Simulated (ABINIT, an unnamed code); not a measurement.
# TlCl (Fm-3m): from the cell to the phonon bands

How does TlCl (Fm-3m) vibrate, and is this structure a minimum?

Program: ABINIT 10.8.3. Level of theory: DFT LDA, scalar-relativistic, plane waves, HGH norm-conserving pseudopotentials. Results are calculated unless marked as measured.

Most raw output is cut from this account.

### Step 1. Starting point

The structure is cubic, space group Fm-3m (No. 225). Conventional cell: a = 6.439 Å, b = 6.439 Å, c = 6.439 Å, α = 90.00°, β = 90.00°, γ = 90.00°. Nearest to Tl lie 6 Cl at 3.22 Å. Cl has 6 Tl at 3.22 Å nearest. Farther neighbours and most contacts between anions are not listed.

### Step 2. A first look

A first run with smearing and empty bands tells whether the crystal has a gap, which decides between fixed occupations and smearing later on.

The input, probe.abi:

```
# ground state
tolvrs 1.0d-08
prtden 1
prtwf 1
prtpot 1

# basis, mesh and filling
ecut 24.0
ecutsm 0.5
ixc 7
ngkpt 6 6 6
nshiftk 1
shiftk 0.0 0.0 0.0
istwfk *1
occopt 7
tsmear 0.005
nband 11
nstep 100
diemac 9.0
prtebands 0
prtgsr 0
useylm 1

# cell and atoms
acell 8.60417315 8.60417315 8.60417315
rprim 
    -0.7071067812 0.0 0.7071067812
    0.0 0.7071067812 0.7071067812
    -0.7071067812 0.7071067812 0.0
ntypat 2
znucl 81 17
natom 2
typat 1 2
xred 
    0.0 0.0 0.0
    0.5 0.5 0.5
pp_dirpath "./pseudo"
pseudos "Tl.hgh, Cl.hgh"
```

The run is started by

```bash
> OMP_NUM_THREADS=1 mpirun -n 2 abinit probe.abi > probe.log
```

This step gave:

- volume per atom: 33.37 Å³
- pressure: -3.078 GPa
- gap on the k-mesh: 2.123 eV

A gap of 2.1 eV opens on this mesh, so the crystal is taken as an insulator.

### Step 3. Relaxation

The harmonic expansion starts where the forces on the atoms vanish, and stress shifts the frequencies, so cell and atoms are relaxed with tight thresholds.

The input, relax.abi:

```
# relaxation
ionmov 2
optcell 2
dilatmx 1.08
ntime 40
tolmxf 1.0d-05
tolvrs 1.0d-14
prtwf 0
prtden 0
chksymtnons 0

# basis, mesh and filling
ecut 24.0
ecutsm 0.5
ixc 7
ngkpt 6 6 6
nshiftk 1
shiftk 0.0 0.0 0.0
istwfk *1
occopt 1
nband 5
nstep 100
diemac 9.0
prtebands 0
prtgsr 0
useylm 1

# cell and atoms
acell 8.60417315 8.60417315 8.60417315
rprim 
    -0.7071067812 0.0 0.7071067812
    0.0 0.7071067812 0.7071067812
    -0.7071067812 0.7071067812 0.0
ntypat 2
znucl 81 17
natom 2
typat 1 2
xred 
    0.0 0.0 0.0
    0.5 0.5 0.5
pp_dirpath "./pseudo"
pseudos "Tl.hgh, Cl.hgh"
```

The run is started by

```bash
> OMP_NUM_THREADS=1 mpirun -n 2 abinit relax.abi > relax.log
```

The steps of the relaxation:

```tsv
step	energy less that of the first step (eV)	largest force (eV/Å)	volume (Å³)
1	0.0000	0.0000	66.74
2	-0.0118	0.0000	66.12
3	-0.0952	0.0000	54.25
4	-0.1076	0.0000	57.64
5	-0.1082	0.0000	57.05
6	-0.1082	0.0000	57.00
```

```tsv
conventional cell, symmetrised	before	after	change
a (Å)	6.439	6.109	-5.1 %
b (Å)	6.439	6.109	-5.1 %
c (Å)	6.439	6.109	-5.1 %
volume (Å³/atom)	33.37	28.50	-14.6 %
```

Final coordinates:

```
Tl Cl
1.0
    -3.05454    0.00000    3.05454
     0.00000    3.05454    3.05454
    -3.05454    3.05454    0.00000
Tl Cl
1 1
Direct
  0.00000 0.00000 0.00000
  0.50000 0.50000 0.50000
```

Read from the output:

- volume per atom: 28.50 Å³
- pressure: -0.001149 GPa

The volume changes by -14.6 % in this run and stands -14.6 % from the first cell.

### Step 4. Self-consistent run for the response

First-order wavefunctions inherit every error of the ground state, hence the very tight tolvrs. ecutsm is kept as in the relaxation, so that the cell stays at rest.

gs.abi, as its differences from probe.abi of step 2:

```diff
@@ -1,3 +1,3 @@
 # ground state
-tolvrs 1.0d-08
+tolvrs 1.0d-16
 prtden 1
@@ -14,5 +14,4 @@
 istwfk *1
-occopt 7
-tsmear 0.005
-nband 11
+occopt 1
+nband 5
 nstep 100
@@ -24,3 +23,3 @@
 # cell and atoms
-acell 8.60417315 8.60417315 8.60417315
+acell 8.163190688 8.163190688 8.163190688
 rprim
```

The run is started by

```bash
> OMP_NUM_THREADS=1 mpirun -n 2 abinit gs.abi > gs.log
```

Read from the output:

| Item | Value |
| --- | --- |
| pressure | -0.001104 GPa |

The cell stands at -0.0011 GPa, close enough for phonons.

### Step 5. The gap at rest

Empty bands on the ground state's density check that the gap assumed so far is there in this cell.

The input, gap.abi:

```
# empty bands on the ground state's density
iscf -2
getden_filepath "gso_DEN"
tolwfr 1.0d-12
nbdbuf 2
prtwf 0

# basis, mesh and filling
ecut 24.0
ecutsm 0.5
ixc 7
ngkpt 6 6 6
nshiftk 1
shiftk 0.0 0.0 0.0
istwfk *1
occopt 1
nband 9
nstep 100
diemac 9.0
prtebands 0
prtgsr 0
useylm 1

# cell and atoms
acell 8.163190688 8.163190688 8.163190688
rprim 
    -0.7071067812 0.0 0.7071067812
    0.0 0.7071067812 0.7071067812
    -0.7071067812 0.7071067812 0.0
ntypat 2
znucl 81 17
natom 2
typat 1 2
xred 
    0.0 0.0 0.0
    0.5 0.5 0.5
pp_dirpath "./pseudo"
pseudos "Tl.hgh, Cl.hgh"
```

The run is started by

```bash
> OMP_NUM_THREADS=1 mpirun -n 2 abinit gap.abi > gap.log
```

Read from the output:

```yaml
gap_on_the_k_mesh: 1.482 eV
```

In this cell the gap on the mesh is 1.5 eV, direct, so fixed occupations hold.

### Step 6. Zone-centre response

The derivative of the wavefunctions by k comes first, since the response to a field is built on it; then the field and the displacements that symmetry doesn't supply are solved at q = 0.

It reads the wavefunctions written in step 4.

The input, dfpt_gamma.abi:

```
ndtset 2

# common to the responses
getwfk_filepath "gso_WFK"
kptopt 2
nqpt 1
qpt 0.0 0.0 0.0
asr 0
chneut 0

# d/dk
rfelfd1 2
rfdir1 1 1 1
iscf1 -3
tolwfr1 1.0d-20

# displacements, field
rfphon2 1
rfatpol2 1 2
rfdir2 1 1 1
rfelfd2 3
getddk2 1
tolvrs2 1.0d-10
prtwf2 0
prtpot2 1

# basis, mesh and filling
ecut 24.0
ecutsm 0.5
ixc 7
ngkpt 6 6 6
nshiftk 1
shiftk 0.0 0.0 0.0
istwfk *1
occopt 1
nband 5
nstep 100
diemac 9.0
prtebands 0
prtgsr 0
useylm 1

# cell and atoms
acell 8.163190688 8.163190688 8.163190688
rprim 
    -0.7071067812 0.0 0.7071067812
    0.0 0.7071067812 0.7071067812
    -0.7071067812 0.7071067812 0.0
ntypat 2
znucl 81 17
natom 2
typat 1 2
xred 
    0.0 0.0 0.0
    0.5 0.5 0.5
pp_dirpath "./pseudo"
pseudos "Tl.hgh, Cl.hgh"
```

The run is started by

```bash
> OMP_NUM_THREADS=1 mpirun -n 2 abinit dfpt_gamma.abi > dfpt_gamma.log
```

Numbers from this step:

```
miss of the charge sum rule                                       : 0.02411 e
largest acoustic frequency at the zone centre before the sum rule : 4.57 cm⁻¹
highest optical zone-centre mode (no LO-TO term)                  : 77.79 cm⁻¹
lowest optical zone-centre mode                                   : 77.79 cm⁻¹
mean high-frequency dielectric constant                           : 5.876
largest Born charge in size (third of the trace)                  : 1.988 e
```

Born charge (rows field, columns displacement), before the sum rule (e), principal values of the symmetric part by kind of site:

```tsv
atom	atoms with these values	low	middle	high	mean
Tl1	1	1.96	1.96	1.96	1.96
Cl2	1	-1.99	-1.99	-1.99	-1.99
```

In full for Cl2:

```
-1.99  0.00  0.00
 0.00 -1.99  0.00
 0.00  0.00 -1.99
```

High-frequency dielectric tensor:

```
5.88 0.00 0.00
0.00 5.88 0.00
0.00 0.00 5.88
```

The acoustic modes at Γ come out as far as 4.6 cm⁻¹ from zero, where they should vanish, a small numerical error; the Born charges miss their sum rule by 0.024 e, which is fair.

### Step 7. Phonons on a q mesh

Linear response treats each wavevector of the 2×2×2 mesh in the unit cell; the first-order potentials are kept for the electron-phonon matrix elements.

The input, dfpt_q.abi:

```
ndtset 2

# wavevectors
qpt1 0.5 0.0 0.0
qpt2 0.5 0.5 0.0

# displacements
getwfk_filepath "gso_WFK"
getwfq_filepath "gso_WFK"
kptopt 3
nqpt 1
rfphon 1
rfatpol 1 2
rfdir 1 1 1
tolvrs 1.0d-10
prtwf 0
prtpot 1

# basis, mesh and filling
ecut 24.0
ecutsm 0.5
ixc 7
ngkpt 6 6 6
nshiftk 1
shiftk 0.0 0.0 0.0
istwfk *1
occopt 1
nband 5
nstep 100
diemac 9.0
prtebands 0
prtgsr 0
useylm 1

# cell and atoms
acell 8.163190688 8.163190688 8.163190688
rprim 
    -0.7071067812 0.0 0.7071067812
    0.0 0.7071067812 0.7071067812
    -0.7071067812 0.7071067812 0.0
ntypat 2
znucl 81 17
natom 2
typat 1 2
xred 
    0.0 0.0 0.0
    0.5 0.5 0.5
pp_dirpath "./pseudo"
pseudos "Tl.hgh, Cl.hgh"
```

The run is started by

```bash
> OMP_NUM_THREADS=1 mpirun -n 2 abinit dfpt_q.abi > dfpt_q.log
```

Read from the output:

* lowest mode on the q mesh (acoustic ones at the zone centre apart): -46.16 cm⁻¹

Frequencies (cm⁻¹) before the sum rule at the irreducible wavevectors but Γ, which is solved apart; negative means imaginary. Frequencies by wavevector:

```tsv
q (fractions)	star	mode 1	mode 2	mode 3	mode 4	mode 5	mode 6
0.5 0 0	4	34.93	34.93	72.2	124.7	124.7	160.8
0.5 0.5 0	3	-46.16	11.44	11.44	52.94	63.18	63.18
```

### Step 8. Interpolated phonon bands

anaddb transforms the dynamical matrices to force constants, with the dipole-dipole part treated apart, and back along the path; points of the mesh come back as solved, but for the sum rule and, in polar crystals, the LO-TO term at Γ; the rest is interpolation.

The input, anaddb.abi:

```
ddb_filepath "all_DDB"
output_file "anaddb.abo"
outdata_prefix "anaddb"
ifcflag 1
ngqpt 2 2 2
nqshft 1
q1shft 0.0 0.0 0.0
asr 1
chneut 1
dipdip 1
dipquad 0
quadquad 0
enunit 0
eivec 0
nph1l 62
qph1l 
    0.0 5.0d-06 5.0d-06 1.0
    0.0 0.05 0.05 1.0
    0.0 0.1 0.1 1.0
    0.0 0.15 0.15 1.0
    0.0 0.2 0.2 1.0
    0.0 0.25 0.25 1.0
    0.0 0.3 0.3 1.0
    0.0 0.35 0.35 1.0
    0.0 0.4 0.4 1.0
    0.0 0.45 0.45 1.0
    0.0 0.5 0.5 1.0
    0.0 0.5125 0.4875 1.0
    0.0 0.525 0.475 1.0
    0.0 0.5375 0.4625 1.0
    0.0 0.55 0.45 1.0
    0.0 0.5625 0.4375 1.0
    0.0 0.575 0.425 1.0
    0.0 0.5875 0.4125 1.0
    0.0 0.6 0.4 1.0
    0.0 0.6125 0.3875 1.0
    0.0 0.625 0.375 1.0
    -0.375 0.375 0.0 1.0
    -0.3375 0.3375 0.0 1.0
    -0.3 0.3 0.0 1.0
    -0.2625 0.2625 0.0 1.0
    -0.225 0.225 0.0 1.0
    -0.1875 0.1875 0.0 1.0
    -0.15 0.15 0.0 1.0
    -0.1125 0.1125 0.0 1.0
    -0.075 0.075 0.0 1.0
    -0.0375 0.0375 0.0 1.0
    0.0 5.0d-06 0.0 1.0
    0.0 0.05 0.0 1.0
    0.0 0.1 0.0 1.0
    0.0 0.15 0.0 1.0
    0.0 0.2 0.0 1.0
    0.0 0.25 0.0 1.0
    0.0 0.3 0.0 1.0
    0.0 0.35 0.0 1.0
    0.0 0.4 0.0 1.0
    0.0 0.45 0.0 1.0
    0.0 0.5 0.0 1.0
    -0.025 0.5 0.025 1.0
    -0.05 0.5 0.05 1.0
    -0.075 0.5 0.075 1.0
    -0.1 0.5 0.1 1.0
    -0.125 0.5 0.125 1.0
    -0.15 0.5 0.15 1.0
    -0.175 0.5 0.175 1.0
    -0.2 0.5 0.2 1.0
    -0.225 0.5 0.225 1.0
    -0.25 0.5 0.25 1.0
    -0.225 0.5 0.275 1.0
    -0.2 0.5 0.3 1.0
    -0.175 0.5 0.325 1.0
    -0.15 0.5 0.35 1.0
    -0.125 0.5 0.375 1.0
    -0.1 0.5 0.4 1.0
    -0.075 0.5 0.425 1.0
    -0.05 0.5 0.45 1.0
    -0.025 0.5 0.475 1.0
    0.0 0.5 0.5 1.0
```

The input, mrgddb.in:

```
all_DDB
merged
3
dfpt_gammao_DS2_DDB
dfpt_qo_DS1_DDB
dfpt_qo_DS2_DDB
```

The run is started by

```bash
> mrgddb < mrgddb.in > mrgddb.log
> OMP_NUM_THREADS=1 anaddb anaddb.abi > anaddb.log
```

Read from the output:

```yaml
lowest_frequency_on_the_path: -47.58 cm⁻¹
```

Anaddb, dipole-dipole term. Phonon branches along the path, in cm⁻¹:

```tsv
point	branch 1	branch 2	branch 3	branch 4	branch 5	branch 6
Γ	0	0	0	77	77	158
halfway	30	30	47	97	97	126
X	-48	9	9	53	62	62
halfway	-28	20	31	55	68	71
U	28	37	48	72	81	95
jump to K	28	37	48	72	81	95
halfway	30	36	54	99	111	150
Γ	0	0	0	77	77	158
halfway	30	30	52	102	102	159
L	35	35	72	124	124	160
halfway	33	39	62	103	103	130
W	36	36	43	77	77	92
halfway	11	27	35	58	72	77
X	-48	9	9	53	62	62
```

The path dips to 48i cm⁻¹.

### Step 9. Sums over the zone

Sums over the zone need many more wavevectors than were solved, so the interpolation is sampled on a dense mesh.

The input, anaddb.abi:

```
ddb_filepath "all_DDB"
output_file "anaddb.abo"
outdata_prefix "anaddb"
ifcflag 1
ngqpt 2 2 2
nqshft 1
q1shft 0.0 0.0 0.0
asr 1
chneut 1
dipdip 1
dipquad 0
quadquad 0
prtdos 2
ng2qpt 13 13 13
dosdeltae 4.5563e-06
ntemper 11
temperinc 100.0
tempermin 0.0
```

The run is started by

```bash
> OMP_NUM_THREADS=1 anaddb anaddb.abi > anaddb.log
```

This step gave:

```
share of modes beyond 3i cm⁻¹ on the dense interpolated mesh : 0.0028
```

The phonon density of states has structure finer than the step of the table below, so its rows give means over 5 cm⁻¹, whole bins alone (the curve runs from -77.6 to 190 cm⁻¹). Peaks (cm⁻¹: height): 32.4: 0.298, 58.4: 0.0611, 97.4: 0.0779.

Tetrahedra. The phonon density of states by wavenumber; means over each step:

wavenumber (cm⁻¹), phonon density of states (1/cm⁻¹/cell) and a bar:
```
      -45      0.000 
      -40      0.000 
      -35      0.000 
      -30      0.000 
      -25      0.000 
      -20      0.000 
      -15      0.001 
      -10      0.001 
       -5      0.001 
        0      0.001 
        5      0.001 
       10      0.002 
       15      0.004 #
       20      0.011 ##
       25      0.026 #####
       30      0.130 ########################
       35      0.160 ##############################
       40      0.082 ###############
       45      0.019 ###
       50      0.033 ######
       55      0.054 ##########
       60      0.051 ##########
       65      0.031 ######
       70      0.022 ####
       75      0.021 ####
       80      0.032 ######
       85      0.040 #######
       90      0.048 #########
       95      0.068 #############
      100      0.071 #############
      105      0.060 ###########
      110      0.053 ##########
      115      0.035 #######
      120      0.022 ####
      125      0.012 ##
      130      0.013 ##
      135      0.014 ###
      140      0.015 ###
      145      0.017 ###
      150      0.019 ####
      155      0.022 ####
      160      0.002 
      165      0.000
```

### Step 10. Zone-centre analysis

anaddb reads the merged derivatives, imposes the acoustic sum rule and charge neutrality, and adds the LO-TO term along chosen directions.

The input, anaddb.abi:

```
ddb_filepath "gamma_DDB"
output_file "anaddb.abo"
outdata_prefix "anaddb"
asr 1
chneut 1
enunit 2
eivec 1
nph1l 1
qph1l 0.0 0.0 0.0 1.0
dieflag 1
nph2l 3
qph2l 
    1.0 0.0 0.0 0.0
    0.0 0.0 1.0 0.0
    1.0 1.0 1.0 0.0
```

The input, mrgddb.in:

```
gamma_DDB
merged
2
dfpt_gammao_DS2_DDB
gso_DDB
```

The run is started by

```bash
> mrgddb < mrgddb.in > mrgddb.log
> OMP_NUM_THREADS=1 anaddb anaddb.abi > anaddb.log
```

This step gave:

```
highest optical zone-centre mode (no LO-TO term) : 77 cm⁻¹
lowest optical zone-centre mode                  : 77 cm⁻¹
mean static dielectric constant                  : 24.70
highest mode moved by the LO-TO term             : 157.9 cm⁻¹
```

No LO-TO term; unit eigenvectors of the mass-weighted matrix, from anaddb's displacements. Modes at Γ, with each element's share of the kinetic energy:

```tsv
mode	frequency (cm⁻¹)	symmetry	Tl %	Cl %
1	0.0	acoustic	85	15
2	0.0	acoustic	85	15
3	0.0	acoustic	85	15
4	77.0	T1u	15	85
5	77.0	T1u	15	85
6	77.0	T1u	15	85
```

Displacements in mode 4 (77.0 cm⁻¹), the largest set to 1:
```
Tl1  0.00  0.00 -0.17
Cl2  0.00  0.00  1.00
```

Trace of the oscillator strength, degenerate modes summed. Infrared lines, with heights relative to the strongest:

```tsv
position (cm⁻¹)	lines merged	IR intensity, relative
77	3	100
```

Static dielectric tensor (ions relaxed, fixed cell):

```
24.70  0.00  0.00
 0.00 24.70  0.00
 0.00  0.00 24.70
```

### Step 11. Cross-check with the unnamed code

The same cell goes through another code, with its own cutoff. The potentials differ.

This step: DFT LDA, scalar-relativistic, plane waves, PseudoDojo norm-conserving pseudopotentials (unnamed code).

The input, input.yaml:

```yaml
crystal:
  lattice:
    - [-3.0545418282, 0.0, 3.0545418282]
    - [0.0, 3.0545418282, 3.0545418282]
    - [-3.0545418282, 3.0545418282, 0.0]
  atoms:
    - { symbol: Tl, position: [0.0, 0.0, 0.0] }
    - { symbol: Cl, position: [0.5, 0.5, 0.5] }
kpoints:
  mp_grid: { grid: [6, 6, 6] }
hamiltonian:
  xc: lda
  pseudopotentials: { kind: nc, accuracy: standard }
scf:
  occupations: { method: fixed }
output:
  eigenvalues: true
phonons:
  method: dfpt
  dielectric: true
  rigid_motions: translations
  qmesh: [2, 2, 2]
  temperatures: { t_max: 1000, t_step: 50 }
  qpath:
    path:
      - [[0.0, 0.0, 0.0], [0.0, 0.5, 0.5], [0.0, 0.625, 0.375]]
      - [[-0.375, 0.375, 0.0], [0.0, 0.0, 0.0], [0.0, 0.5, 0.0], [-0.25, 0.5, 0.25], [0.0, 0.5, 0.5]]
    npoints: 10
```

The run is started by

```bash
> dft run input.yaml --threads 2 --pin off --max-ram 4096MiB --backend cpu --events-out ev --progress --plain --runs-dir out
```

Wall time 1.8 min (2 threads); peak memory 0.62 GiB.

This step gave:

```
gap on the k-mesh                                                  : 1.544 eV
sum-rule residual before enforcement                               : 8.40e-5 eV/Å²
miss of the charge sum rule                                        : 0.001551 e
estimated error of the dielectric tensor                           : 0.01673
estimated error of the Born charges                                : 0.01453 e
lowest frequency on the path                                       : -34.04 cm⁻¹
share of modes beyond 3i cm⁻¹ on the dense interpolated mesh       : 0.0039
highest optical zone-centre mode (no LO-TO term)                   : 103.3 cm⁻¹
lowest optical zone-centre mode                                    : 103.3 cm⁻¹
mean high-frequency dielectric constant                            : 5.475
largest Born charge in size (third of the trace)                   : 1.951 e
mean static dielectric constant                                    : 15.67
highest mode moved by the LO-TO term                               : 174.8 cm⁻¹
lowest mode on the q mesh (acoustic ones at the zone centre apart) : -34.04 cm⁻¹
```

Transverse modes. Infrared lines, with heights relative to the strongest:

```tsv
position (cm⁻¹)	label	IR intensity ((D/Å)²/amu), degenerate modes summed, relative
103	T1u	100
```

The log warns that the force constants on this k mesh are to be taken as unconverged.

### Step 12. Side by side: ABINIT HGH and the unnamed code, PseudoDojo

Worked out from the results:

* root-mean-square difference: 22.47 cm⁻¹
* largest difference: 33.62 cm⁻¹
* root-mean-square difference on the path: 19.6 cm⁻¹
* largest difference on the path: 39.5 cm⁻¹

The 12 of 15 modes that differ most. Frequencies side by side:

```tsv
q (reciprocal lattice)	mode	ABINIT HGH (cm⁻¹)	unnamed code, PseudoDojo (cm⁻¹)
0 0 0	4	77.79	103.3
0 0 0	5	77.79	103.3
0 0 0	6	77.79	103.3
0.5 0 0	4	124.7	141.4
0.5 0 0	5	124.7	141.4
0.5 0 0	6	160.8	174.3
0.5 0.5 0	1	-46.16	-34.04
0.5 0.5 0	2	11.44	-13.5
0.5 0.5 0	3	11.44	-13.5
0.5 0.5 0	4	52.94	85.86
0.5 0.5 0	5	63.18	96.8
0.5 0.5 0	6	63.18	96.8
```

The two runs side by side. Further quantities:

```tsv
quantity	ABINIT HGH	unnamed code, PseudoDojo
mean ε∞	5.876	5.475
largest Born charge in size (e; the first before, the second after the charge sum rule)	1.988	1.951
```

At the solved wavevectors the largest difference (acoustic modes at Γ apart) is 21 % of the highest mode, but 53 % of the mode at 63 cm⁻¹ on which it sits; ε∞ differs by 7.3 %.

### Step 13. Results

| Item | Value |
| --- | --- |
| space group after relaxation | Fm-3m |
| volume per atom | 28.5 Å³ |
| highest optical zone-centre mode (no LO-TO term) | 77 cm⁻¹ |
| highest mode moved by the LO-TO term (probably not converged in the k mesh) | 157.9 cm⁻¹ |
| mean high-frequency dielectric constant (probably not converged in the k mesh) | 5.88 |
| largest Born charge in size (third of the trace) (probably not converged in the k mesh) | 1.99 e |
| mean static dielectric constant (probably not converged in the k mesh) | 24.7 |
| q mesh | 2×2×2 |
| lowest mode on the q mesh (acoustic ones at the zone centre apart) | -46.2 cm⁻¹ |
| imaginary modes on the q mesh | yes |
| largest difference from the unnamed code, PseudoDojo | 33.6 cm⁻¹ |

What this shows: TlCl (Fm-3m) is unstable: a mode solved on the 2×2×2 mesh is imaginary, 46i cm⁻¹; its spectrum reaches 161 cm⁻¹. At the LDA level the optical modes of TlCl (Fm-3m) at the zone centre (no LO-TO term) lie at 77 cm⁻¹. On other potentials, and in a cell that was not relaxed for them, the second run differs strongly on some modes. Along the directions run, the highest mode that the macroscopic field moves lies at 158 cm⁻¹. Lattice motion raises the mean dielectric constant from 5.876 to 24.70. ε∞, the Born charges and what follows from them are probably not converged in the k mesh. The Lyddane-Sachs-Teller relation holds: (ωLO/ωTO)² is 4.20 and ε₀/ε∞ is 4.20. The most unstable solved mode lies at q = (0.5, 0.5, 0), on the zone boundary, so the distortion that it points to doubles the cell. ABINIT HGH and the unnamed code, PseudoDojo differ by 22.5 cm⁻¹ in the root mean square and by 33.6 cm⁻¹ at most, 20.9 % of the highest mode compared (acoustic modes at Γ left out; ABINIT's values are those before the sum rule); the two use different potentials, and the cell was not relaxed for the second set. The mean ε∞ is 5.876 against 5.475: the first is summed on the ground state's k mesh, while the unnamed code refines the mesh of its field response, and the potentials differ. These are harmonic frequencies at zero temperature: anharmonic shifts and linewidths and thermal expansion are left out. Spin-orbit coupling is left out, which can matter for the heavy elements here. The HGH files keep few electrons and have no core correction, which is cheap but rough for Tl. The unnamed code's log warns that force constants on this k mesh are to be taken as unconverged, an error that the frequencies of both programs share. The q mesh stands for a supercell only 8.6 Å across, so branches between the solved wavevectors are rough. The structure comes from a database and need not be the phase that is stable at ambient conditions.

[Host names and launcher messages were left out of these logs when they were recorded.]

[Logs are printed without paths, hosts, clocks, repeated set-up lines and the standing remarks that a program may print on its own settings, such as how far it seeks lower states.]

[Hosts, paths, dates, database ids (printed as entryN), source tags and the programs' standing remarks are cut or masked in the printed files.]
